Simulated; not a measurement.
# Levels of theory for the phonons of SnTe (Fm-3m), part 3 of 3

Aim: how much do the phonons of SnTe (Fm-3m) hang on the functional and the potentials, and what does each cost?

DFT PBEsol, scalar-relativistic, plane waves, PAW (the session's first sound run).

So far, highest optical mode at the zone centre (no LO-TO term) (cm⁻¹): step 4 (phonons at this level, cutoff 420 eV, spin none, PBEsol, PAW) -22.6; step 6 (LDA, PAW, cell volume -2.5 %) -18.5; step 8 (PBE, PAW, cell volume +6.1 %) -67.4; step 10 (r2SCAN, PAW, cell volume +4.1 %, cutoff 500 eV) -62.8.

The database entry behind the starting cell differs from later determinations by our own check (about 0.3 % short), so it need not match the best structure at ambient conditions.

**11. Relaxation at the next level, cutoff 420 eV, spin spin-orbit**

PBE is the common GGA; it tends to give cells a little large. Spin-orbit coupling is switched on, since it can soften modes where heavy elements set the states near the gap or the Fermi level. The cell is relaxed at this level first, starting from the base cell; the level goes from PBEsol, PAW to PBE+SOC, PAW. More than one thing changes, so a shift can't be laid on one alone.

This step: DFT PBE, spin-orbit coupling, plane waves, PAW.

The input, input.yaml:

```yaml
crystal:
  lattice:
    - [0.0, 3.1442028973, 3.1442028973]
    - [3.1442028973, 0.0, 3.1442028973]
    - [3.1442028973, 3.1442028973, 0.0]
  atoms:
    - { symbol: Sn, position: [0.0, 0.0, 0.0] }
    - { symbol: Te, position: [0.5, 0.5, 0.5] }
kpoints:
  mp_grid: { grid: [8, 8, 8] }
hamiltonian:
  xc: pbe
  pseudopotentials: { kind: paw_fr }
scf:
  occupations: { method: gaussian, width: 0.01 }
output:
  forces: true
  stress: true
  eigenvalues: true
  write_density: true
  write_potential: true
  elf: true
  volumetric_format: npy
magnetization:
  noncollinear: true
  spin_orbit: true
relax:
  adjacent_minimum: "off"
  f_tol: 0.001
  max_steps: 60
  cell: { stress_tol: 0.01 }
```

The run is started by

```console
$ dft run input.yaml --threads 4 --pin off --max-ram 16384MiB --backend cpu --events-out ev --progress --plain --runs-dir out
```

Numbers of over 12 decimals in the logs are rounded to 6 here.

The program printed:

```text
[...]
non-collinear run that drives no moment, with spin-orbit: no starting moment large enough to seed its density (crystal.atoms[].spin), no starting occupations that ask for one, no magnetisation constraint and no magnetic field, so the semilocal B_xc is pinned to zero
Crystal: 2 atoms, lattice volume = 62.167 Å³
[...]
k-point 28: bands = [... 26 lower, 4.4819, 4.4819, 8.0977, 8.0977, 9.7667, 9.7667, 13.3993, 13.3993, ... 4 higher]
--- Relaxed structure (4 steps of the walk, 4 accepted, 1 SCFs on fresh bases) ---
[...]
cell:  # Å, volume = 65.8160 Å³
    - [0, 3.204551, 3.204551]
    - [3.204551, 0, 3.204551]
    - [3.204551, 3.204551, 0]
  atoms:
    - { symbol: Sn, position: [0, 0, 0] }
    - { symbol: Te, position: [0.500000, 0.500000, 0.500000] }
[key lines of the parts left out:]
SCF converged after 7 iterations
Magnetization: |M| = 0.0000 μB,  M = (+0.0000, +0.0000, +0.0000) μB
Free energy (F): -13009.596400 eV
Fermi energy:    8.913874 eV
P = ⅓ Tr σ = -0.0014 GPa (-0.014 kbar)
```

Elapsed: 22 s, on 4 threads of Arm Neoverse V1, shared host; peak memory 0.65 GiB.

Step by step:

```tsv
step	energy less that of the first step (eV)	largest force component (eV/Å)	pressure (GPa)	volume (Å³)
1	0.0000	0.0000	2.63	62.17
2	-0.0248	0.0000	-0.72	67.05
3	-0.0278	0.0000	-0.07	65.94
4	-0.0278	0.0000	0.00	65.82
5*	-0.0284	0.0000	0.00	65.82
```

Relaxation steps marked * repeat the geometry before them on a plane-wave basis chosen anew for their cell, so energy and pressure can jump there.

Forces are held to the 48 operations that the run works with; a distortion that breaks them can't arise in this run.

```tsv
conventional cell, symmetrised	before	after	change
a (Å)	6.288	6.409	+1.9 %
b (Å)	6.288	6.409	+1.9 %
c (Å)	6.288	6.409	+1.9 %
volume (Å³/atom)	31.08	32.91	+5.9 %
```

Final coordinates:

```cif
data_structure
_symmetry_space_group_name_H-M 'P 1'
_symmetry_Int_Tables_number 1
_cell_length_a 4.5319
_cell_length_b 4.5319
_cell_length_c 4.5319
_cell_angle_alpha 60.000
_cell_angle_beta 60.000
_cell_angle_gamma 60.000
_cell_volume 65.82
loop_
_atom_site_label
_atom_site_type_symbol
_atom_site_fract_x
_atom_site_fract_y
_atom_site_fract_z
_atom_site_occupancy
Sn1 Sn 0.00000 0.00000 0.00000 1
Te2 Te 0.50000 0.50000 0.50000 1
```

The volume is 32.91 Å³/atom, +5.9 % against the base level.

**12. Phonons at this level, cutoff 420 eV, spin spin-orbit**

Phonons at this level's own cell.

input.yaml, the sections that differ from step 11:

```yaml
crystal:
  lattice:
    - [0.0, 3.2045511675, 3.2045511675]
    - [3.2045511675, 0.0, 3.2045511675]
    - [3.2045511675, 3.2045511675, 0.0]
  atoms:
    - { symbol: Sn, position: [0.0, 0.0, 0.0] }
    - { symbol: Te, position: [0.5, 0.5, 0.5] }
output:
  eigenvalues: true
phonons:
  method: dfpt
# kpoints, hamiltonian, scf, magnetization: as in step 11
# relax: removed
```

The program printed:

```text
[...]
Crystal: 2 atoms, lattice volume = 65.816 Å³
Basis set: ecut = 420 eV, 1243 PW (Γ), exchange–correlation on 64×64×64 points (8 copies of the dense FFT grid, shifted against one another)
Bands: 38, of which v1, the nominal top of the filled ones, is band 30 counted from 1 (29 counted from 0)
Symmetry: 48 space group operations + 48 with time reversal
[...]
k-point 2: bands = [... 26 lower, 7.2797, 7.2797, 8.0150, 8.0150, 10.1257, 10.1257, 10.6933, 10.6933, ... 4 higher]
  k-point 58: bands = [... 26 lower, 4.4819, 4.4819, 8.0977, 8.0977, 9.7667, 9.7667, 13.3993, 13.3993, ... 4 higher]
[...]
ASR residual: 1.820e-4 → 0.000e0 eV/Å²; symmetrization residual: 1.001e-4 eV/Å²
  ASR residual per site (eV/Å²): 1.82e-4 1.29e-4
  Γ frequencies (cm⁻¹): -53.27 -53.27 -53.27 0.00 0.00 0.00
[...]
[key lines of the parts left out:]
SCF converged after 9 iterations
Magnetization: |M| = 0.0000 μB,  M = (+0.0000, +0.0000, +0.0000) μB
Free energy (F): -13009.596400 eV
Fermi energy:    8.913874 eV
```

Run time: 34 s. Hardware: 4 threads; peak memory 1.3 GiB; 2.1 min of CPU time.

The highest optical mode at the zone centre (no LO-TO term) is -53.3 cm⁻¹, -30.7 cm⁻¹ against the base run, at a volume +5.9 % from the base.

**13. Comparing the runs**

Times are for 4 threads of Arm Neoverse V1, shared host. The series side by side:

```tsv
no.	level	highest optical mode at the zone centre (no LO-TO term) (cm⁻¹)	volume per atom (Å³)	time	memory (GiB)
1	PBEsol, PAW	-22.62	31.08	6.3 s	0.55
2	LDA, PAW	-18.5	30.31	6.6 s	0.52
3	PBE, PAW	-67.4	32.97	6.7 s	0.56
4	r2SCAN, PAW	-62.75	32.37	29 s	1.8
5	PBE+SOC, PAW	-53.27	32.91	34 s	1.3
```

**14. What came out**

| Property | Result |
| --- | --- |
| highest optical mode at the zone centre (no LO-TO term), PBEsol, PAW | -22.6 cm⁻¹ |
| highest optical mode at the zone centre (no LO-TO term), LDA, PAW | -18.5 cm⁻¹ |
| highest optical mode at the zone centre (no LO-TO term), PBE, PAW | -67.4 cm⁻¹ |
| highest optical mode at the zone centre (no LO-TO term), r2SCAN, PAW | -62.8 cm⁻¹ |
| highest optical mode at the zone centre (no LO-TO term), PBE+SOC, PAW | -53.3 cm⁻¹ |

No cheaper rung comes within 2 % of the dearest one (PBE+SOC, PAW, -53 cm⁻¹) in this frequency. Cost alone does not say which rung is right; that takes a measurement or a higher method. Across the rungs the highest optical mode at the zone centre (no LO-TO term) spans -67 cm⁻¹ (PBE, PAW) to -18 cm⁻¹ (LDA, PAW), a spread of 216.2 % of the base value, while the cell spans 30.31 (LDA, PAW) to 32.97 Å³/atom (PBE, PAW). The structure has imaginary modes at every level. The phonon runs cost from 23 s (PBEsol, PAW) to 2.1 min (PBE+SOC, PAW) of CPU time. These are harmonic frequencies at zero temperature: anharmonic shifts, linewidths and thermal expansion are left out.

[Logs are printed without paths, hosts, clocks, repeated set-up lines and the standing remarks that a program may print on its own settings, such as how far it seeks lower states.]

[Hosts, paths, dates, database ids (printed as entryN), source tags and the programs' standing remarks are cut or masked in the printed files.]
